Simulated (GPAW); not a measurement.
**Optical spectrum of ZnSe (Stilleite), level by level**

How far do the settings move the optical read-outs of ZnSe (Stilleite)?

Program: GPAW 26.7.0. Level of theory: DFT, LDA, plane-wave PAW (GPAW data sets), scalar-relativistic, RPA, optical limit. Results are calculated unless marked as measured.

Most raw output is cut from this account.

**1. The starting structure**

The structure is cubic, space group F-43m (No. 216). The conventional cell has a = 5.668 Å, b = 5.668 Å, c = 5.668 Å, α = 90.00°, β = 90.00°, γ = 90.00°. Nearest to Se lie 4 Zn at 2.45 Å. Zn has 4 Se at 2.45 Å nearest. Farther neighbours and most contacts between anions are not listed.

Coordinates:

```
Se Zn
1.0
     0.00000    2.83380    2.83380
     2.83380    0.00000    2.83380
     2.83380    2.83380    0.00000
Se Zn
1 1
Direct
  0.75000 0.75000 0.75000
  0.00000 0.00000 0.00000
```

**2. Ground state**

First the ground state: is it a metal or has it a gap?

This step: DFT, LDA, plane-wave PAW (GPAW data sets), scalar-relativistic, ground state (GPAW 26.7.0).

gs.py

```python
from ase import Atoms
from ase.dft.bandgap import bandgap
from gpaw import GPAW, PW, FermiDirac

atoms = Atoms(['Se', 'Zn'],
              cell=[[0.000000000000, 2.833800000000, 2.833800000000],
                    [2.833800000000, 0.000000000000, 2.833800000000],
                    [2.833800000000, 2.833800000000, 0.000000000000]],
              scaled_positions=[[0.750000000000, 0.750000000000, 0.750000000000],
                                [0.000000000000, 0.000000000000, 0.000000000000]],
              pbc=[True, True, True])
atoms.calc = GPAW(mode=PW(500), xc='LDA', kpts={'size': (7, 7, 7), 'gamma': True},
                  occupations=FermiDirac(0.05), maxiter=150, txt='gs.txt')
print('energy (eV)', atoms.get_potential_energy())
print('Fermi level (eV)', atoms.calc.get_fermi_level())
print('valence electrons', atoms.calc.get_number_of_electrons())
print('gap (eV)', bandgap(atoms.calc, output=None)[0])
print('direct gap (eV)', bandgap(atoms.calc, direct=True, output=None)[0])
atoms.calc.write('gs.gpw')
```

Launch:

```console
> OMP_NUM_THREADS=1 python gs.py
```

Wall time 7.9 s (1 thread of Arm Neoverse V1, shared host); peak memory 0.13 GiB.

This step gave:

* energy: -7.438 eV
* Fermi energy: 4.105 eV
* gap on the k-mesh: 1.044 eV
* direct gap on the mesh: 1.044 eV
* electrons: 18

There is a gap, 1.04 eV on this mesh (points off the mesh can give less), so no carriers' term is needed.

**3. Bands for the response**

The response needs many more empty bands than the density does.

This step: DFT, LDA, plane-wave PAW (GPAW data sets), scalar-relativistic, bands at fixed density (GPAW 26.7.0).

nscf.py

```python
from ase.dft.bandgap import bandgap
from gpaw import GPAW, FermiDirac

calc = GPAW('gs.gpw').fixed_density(kpts={'size': (12, 12, 12), 'gamma': True}, nbands=39, convergence={'bands': 33},
                                    occupations=FermiDirac(0.001), txt='nscf.txt')
print('gap (eV)', bandgap(calc, output=None)[0])
print('direct gap (eV)', bandgap(calc, direct=True, output=None)[0])
print('top band over the Fermi level (eV)', min(calc.get_eigenvalues(kpt=k)[32] for k in range(len(calc.get_ibz_k_points()))) - calc.get_fermi_level())
calc.write('full.gpw', mode='all')
```

Launch:

```console
> OMP_NUM_THREADS=1 python nscf.py
```

Wall time 2.7 min (1 thread); peak memory 0.21 GiB.

**4. Dielectric function, RPA**

Local fields let the induced charge screen the field inside the cell, which as a rule lowers ε, most along directions where the density is uneven.

This step: DFT, LDA, plane-wave PAW (GPAW data sets), scalar-relativistic, RPA, optical limit (GPAW 26.7.0).

df.py

```python
from gpaw.response.df import DielectricFunction

df = DielectricFunction('full.gpw', frequencies={'type': 'nonlinear', 'domega0': 0.03, 'omega2': 8},
                        ecut=50,
                        eta=0.1,
                        nbands=33,
                        txt='df.txt')
for direction in ['x']:
    df.get_dielectric_function(xc='RPA', direction=direction, filename=f'df_{direction}.csv')
```

Launch:

```console
> OMP_NUM_THREADS=1 python df.py
```

Run time: 11 s. Hardware: 1 thread; peak memory 0.23 GiB.

This step gave:

| Item | Value |
| --- | --- |
| electronic dielectric constant ε∞, mean over x, y and z (by symmetry where fewer were run) | 7.626 |

The Im ε, E ∥ x has structure finer than the step of the table below, so its rows give means over 0.5 eV, whole bins alone (the curve runs from 0 to 19.9 eV). Peaks (eV: height): 1.77: 3.25, 3.06: 6.70, 3.81: 8.68, 5.22: 14.4, 5.77: 12.1, 7.21: 6.87.

Sum at mesh points, not converged in k; values under the direct gap are tails of Lorentzian lines. Table of Im ε, E ∥ x by photon energy; means over each step:

```
photon energy (eV)  Im ε, E ∥ x
               0.5        0.120
               1.0         1.07
               1.5        0.990
               2.0         1.90
               2.5         2.37
               3.0         4.87
               3.5         6.40
               4.0         6.56
               4.5         6.21
               5.0         8.72
               5.5         11.6
               6.0         7.66
               6.5         4.38
               7.0         6.30
               7.5         5.51
               8.0         4.29
               8.5         3.34
               9.0         2.89
               9.5         2.06
              10.0         2.12
              10.5         1.74
              11.0         1.57
              11.5         1.32
              12.0         1.26
              12.5         1.01
              13.0        0.958
              13.5        0.814
              14.0        0.616
              14.5        0.529
              15.0        0.494
              15.5        0.453
              16.0        0.411
              16.5        0.432
              17.0        0.499
              17.5        0.363
              18.0        0.342
              18.5        0.349
              19.0        0.425
              19.5        0.374
```

**5. Scissors of 0.5 eV**

The gap is opened by hand; the transitions move up and the static response falls.

df.py: that of step 4 with these lines changed.

```diff
@@ -6,2 +6,3 @@
                         nbands=33,
+                        eshift=0.5,
                         txt='df.txt')
```

Launch:

```console
> OMP_NUM_THREADS=1 python df.py
```

Elapsed: 11 s, on 1 thread; peak memory 0.23 GiB.

This step gave:

* electronic dielectric constant ε∞, mean over x, y and z (by symmetry where fewer were run): 6.887
* main peak of Im epsilon, first axis: 5.740 eV

The Im ε has structure finer than the step of the table below, so its rows give means over 1 eV, whole bins alone (the curve runs from 0 to 19.9 eV). Peaks (eV: height): base run 1.8: 3.25, 3.1: 6.70, 3.8: 8.68, 5.2: 14.4, 5.8: 12.1, 7.2: 6.87; scissors of 0.5 eV 2.3: 3.31, 3.6: 6.69, 4.3: 8.71, 5.7: 14.3, 6.2: 12.1, 7.7: 6.84.

The runs together. Im ε against photon energy; means over each step:

```
photon energy (eV)  base run  scissors of 0.5 eV
                 1     0.707               0.284
                 2      1.85                1.39
                 3      4.36                2.52
                 4      6.73                6.54
                 5      9.10                6.22
                 6      7.55                11.0
                 7      5.80                5.12
                 8      4.29                5.49
                 9      2.77                3.54
                10      1.99                2.29
                11      1.54                1.82
                12      1.20                1.39
                13     0.948                1.05
                14     0.651               0.803
                15     0.478               0.537
                16     0.421               0.460
                17     0.463               0.448
                18     0.335               0.389
                19     0.399               0.372
```

ε∞ goes from 7.63 to 6.89, at about the same cost with the bands' step included (this step alone took 11 s, against 11 s).

**6. Bootstrap kernel with scissors of 1.5 eV**

The bootstrap kernel takes its long-range strength from the dielectric function itself, with no typed parameter.

This step: DFT, LDA, plane-wave PAW (GPAW data sets), scalar-relativistic, linear-response TDDFT with the bootstrap kernel, optical limit (GPAW 26.7.0).

df.py

```python
from gpaw.response.df import DielectricFunction

df = DielectricFunction('full.gpw', frequencies={'type': 'nonlinear', 'domega0': 0.03, 'omega2': 8},
                        ecut=50,
                        eta=0.1,
                        nbands=33,
                        eshift=1.5,
                        txt='df.txt')
for direction in ['x']:
    df.get_dielectric_function(xc='Bootstrap', direction=direction, filename=f'df_{direction}.csv')
```

Launch:

```console
> OMP_NUM_THREADS=1 python df.py
```

Wall time 11 s (1 thread); peak memory 0.23 GiB.

Numbers from this step:

* electronic dielectric constant ε∞, mean over x, y and z (by symmetry where fewer were run): 6.680
* main peak of Im epsilon, first axis: 6.669 eV

The Im ε has structure finer than the step of the table below, so its rows give means over 0.5 eV, whole bins alone (the curve runs from 0 to 19.9 eV). Peaks (eV: height): base run 1.77: 3.25, 3.06: 6.70, 3.81: 8.68, 5.22: 14.4, 5.77: 12.1, 7.21: 6.87; bootstrap kernel with scissors of 1.5 eV 2.55: 3.02, 3.26: 4.80, 4.52: 10.6, 5.08: 11.6, 6.66: 17.0, 8.52: 6.17.

The runs together. Table of Im ε by photon energy; means over each step:

```
photon energy (eV)  base run  bootstrap kernel with scissors of 1.5 eV
               0.5     0.120                                    0.0219
               1.0      1.07                                    0.0489
               1.5     0.990                                    0.0933
               2.0      1.90                                     0.233
               2.5      2.37                                      1.59
               3.0      4.87                                      1.57
               3.5      6.40                                      2.82
               4.0      6.56                                      3.75
               4.5      6.21                                      7.77
               5.0      8.72                                      9.39
               5.5      11.6                                      7.98
               6.0      7.66                                      8.00
               6.5      4.38                                      11.8
               7.0      6.30                                      10.7
               7.5      5.51                                      6.01
               8.0      4.29                                      4.13
               8.5      3.34                                      5.95
               9.0      2.89                                      4.70
               9.5      2.06                                      3.72
              10.0      2.12                                      2.87
              10.5      1.74                                      2.53
              11.0      1.57                                      1.82
              11.5      1.32                                      1.91
              12.0      1.26                                      1.58
              12.5      1.01                                      1.44
              13.0     0.958                                      1.22
              13.5     0.814                                      1.17
              14.0     0.616                                     0.945
              14.5     0.529                                     0.895
              15.0     0.494                                     0.763
              15.5     0.453                                     0.582
              16.0     0.411                                     0.503
              16.5     0.432                                     0.473
              17.0     0.499                                     0.438
              17.5     0.363                                     0.400
              18.0     0.342                                     0.425
              18.5     0.349                                     0.488
              19.0     0.425                                     0.355
              19.5     0.374                                     0.338
```

ε∞ goes from 7.63 to 6.68, at about the same cost with the bands' step included (this step alone took 11 s, against 11 s). Kernel and scissors change together here, so their effects are mixed.

**7. Long-range kernel, α = 0.5 with scissors of 1.5 eV**

The long-range kernel −α/q² adds an attraction of electron and hole with one typed parameter; it suits continuum excitons, not bound series.

This step: DFT, LDA, plane-wave PAW (GPAW data sets), scalar-relativistic, linear-response TDDFT with the long-range kernel, α = 0.5, optical limit (GPAW 26.7.0).

df.py: that of step 6 with these lines changed.

```diff
@@ -9,2 +9,2 @@
 for direction in ['x']:
-    df.get_dielectric_function(xc='Bootstrap', direction=direction, filename=f'df_{direction}.csv')
+    df.get_dielectric_function(xc='LR0.5', direction=direction, filename=f'df_{direction}.csv')
```

Launch:

```console
> OMP_NUM_THREADS=1 python df.py
```

It took 11 s on 1 thread; peak memory 0.23 GiB.

Read-outs, printed or worked out from the files:

| Property | Result |
| --- | --- |
| electronic dielectric constant ε∞, mean over x, y and z (by symmetry where fewer were run) | 7.109 |
| main peak of Im epsilon, first axis | 6.637 eV |

The Im ε has structure finer than the step of the table below, so its rows give means over 1 eV, whole bins alone (the curve runs from 0 to 19.9 eV). Peaks (eV: height): base run 1.8: 3.25, 3.1: 6.70, 3.8: 8.68, 5.2: 14.4, 5.8: 12.1, 7.2: 6.87; long-range kernel, α = 0.5 with scissors of 1.5 eV 2.5: 3.61, 3.3: 5.89, 4.5: 13.2, 5.1: 13.5, 6.7: 17.3, 8.5: 5.89.

The runs together. Im ε against photon energy; means over each step:

```
photon energy (eV)  base run  long-range kernel, α = 0.5 with scissors of 1.5 eV
                 1     0.707                                              0.0592
                 2      1.85                                               0.545
                 3      4.36                                                2.50
                 4      6.73                                                5.28
                 5      9.10                                                10.4
                 6      7.55                                                8.82
                 7      5.80                                                10.4
                 8      4.29                                                4.43
                 9      2.77                                                4.44
                10      1.99                                                2.83
                11      1.54                                                1.90
                12      1.20                                                1.55
                13     0.948                                                1.21
                14     0.651                                               0.935
                15     0.478                                               0.718
                16     0.421                                               0.492
                17     0.463                                               0.430
                18     0.335                                               0.427
                19     0.399                                               0.372
```

ε∞ goes from 7.63 to 7.11, at about the same cost with the bands' step included (this step alone took 11 s, against 11 s). Kernel and scissors change together here, so their effects are mixed.

**8. Fewer bands**

Transitions reach only as high as the empty bands summed, and the bands left out also lower the static response.

This step: DFT, LDA, plane-wave PAW (GPAW data sets), scalar-relativistic, RPA, optical limit (GPAW 26.7.0).

df.py

```python
from gpaw.response.df import DielectricFunction

df = DielectricFunction('full.gpw', frequencies={'type': 'nonlinear', 'domega0': 0.03, 'omega2': 8},
                        ecut=50,
                        eta=0.1,
                        nbands=17,
                        txt='df.txt')
for direction in ['x']:
    df.get_dielectric_function(xc='RPA', direction=direction, filename=f'df_{direction}.csv')
```

Launch:

```console
> OMP_NUM_THREADS=1 python df.py
```

The job ended after 6.3 s (1 thread; peak memory 0.23 GiB).

Numbers from this step:

| Item | Value |
| --- | --- |
| electronic dielectric constant ε∞, mean over x, y and z (by symmetry where fewer were run) | 7.574 |
| main peak of Im epsilon, first axis | 5.240 eV |

The runs together. Table of Im ε by photon energy; read off at these points:

```
photon energy (eV)  base run  fewer bands
              0.00         0            0
              0.50     0.103        0.103
              1.00      1.77         1.77
              1.50     0.610        0.610
              2.00      1.27         1.27
              2.50      2.04         2.04
              3.00      6.01         6.00
              3.50      6.12         6.10
              3.81      8.62         8.59
              4.00      5.83         5.81
              4.50      7.19         7.13
              5.00      6.90         6.74
              5.22      14.4         14.0
              5.50      10.6         10.4
              5.77      12.0         11.8
              6.00      7.29         7.22
              6.50      4.28         4.15
              7.00      6.47         6.23
              7.21      6.87         6.68
              7.50      5.29         5.27
              8.00      4.32         4.29
              8.50      3.18         3.28
              9.00      2.97         3.08
              9.50      1.91         2.01
             10.00      2.24         2.33
             10.50      1.74         1.84
             11.00      1.53         1.65
             11.50      1.24         1.35
             12.00      1.25         1.39
             12.50      1.02            -
             13.00     0.974            -
             13.50     0.804            -
             14.00     0.571            -
             14.50     0.524            -
             15.00     0.525            -
             15.50     0.470            -
             16.00     0.413            -
             16.50     0.430            -
             17.00     0.511            -
             17.50     0.357            -
             18.00     0.356            -
             18.50     0.339            -
             19.00     0.449            -
             19.50     0.365            -
```

ε∞ goes from 7.63 to 7.57, at about the same cost with the bands' step included (this step alone took 6.3 s, against 11 s).

**9. The ladder**

Times include the step that made the bands; memory is that of the last step alone.

Times are for 1 thread of Arm Neoverse V1, shared host. The runs compared:

```
no.                                                 run  electronic dielectric constant ε∞, mean over x, y and z (by symmetry where fewer were run)     time  memory (GiB)
  1                            dielectric function, RPA                                                                                       7.626  2.9 min          0.23
  2                                  scissors of 0.5 eV                                                                                       6.887  2.9 min          0.23
  3            bootstrap kernel with scissors of 1.5 eV                                                                                       6.680  2.9 min          0.23
  4  long-range kernel, α = 0.5 with scissors of 1.5 eV                                                                                       7.109  2.9 min          0.23
  5                                         fewer bands                                                                                       7.574  2.9 min          0.23
```

**10. Results**

```
electronic dielectric constant ε∞, mean over x, y and z (by symmetry where fewer were run) (RPA) : 7.63
```

ε∞ moves most in “bootstrap kernel with scissors of 1.5 eV” (-12 %), “scissors of 0.5 eV” (-10 %) and “long-range kernel, α = 0.5 with scissors of 1.5 eV” (-7 %). It changes by under 1 % in “fewer bands”. On the mesh the gap is 1.04 eV and the least direct gap 1.04 eV. Across the runs of step 9 the electronic dielectric constant ε∞, mean over x, y and z (by symmetry where fewer were run) runs from 6.68 (bootstrap kernel with scissors of 1.5 eV) to 7.63 (dielectric function, RPA). In the base spectrum excitons and phonon-assisted transitions are missing; LDA gaps are as a rule too small, which pulls the onset down and ε∞ up. Long-range and bootstrap kernels model the attraction of electron and hole only roughly. In this version of GPAW the matrix elements of the optical limit are incomplete, which can lower ε − 1 by up to a tenth where first-row anions or d states rule, and shift it by more in d metals. In the base run the sum runs over mesh points 0.16 Å⁻¹ apart with no interpolation, so peaks are partly noise of the mesh; over so small a direct gap single mesh points weigh heavily, so ε∞, n and their changes from run to run can be far off.

[Machine, clock and banner lines and Python warnings are left out of the logs.]

[Logs are printed without paths, hosts, clocks, repeated set-up lines and the standing remarks that a program may print on its own settings, such as how far it seeks lower states.]

[Hosts, paths, dates, database ids (printed as entryN), source tags and the programs' standing remarks are cut or masked in the printed files.]
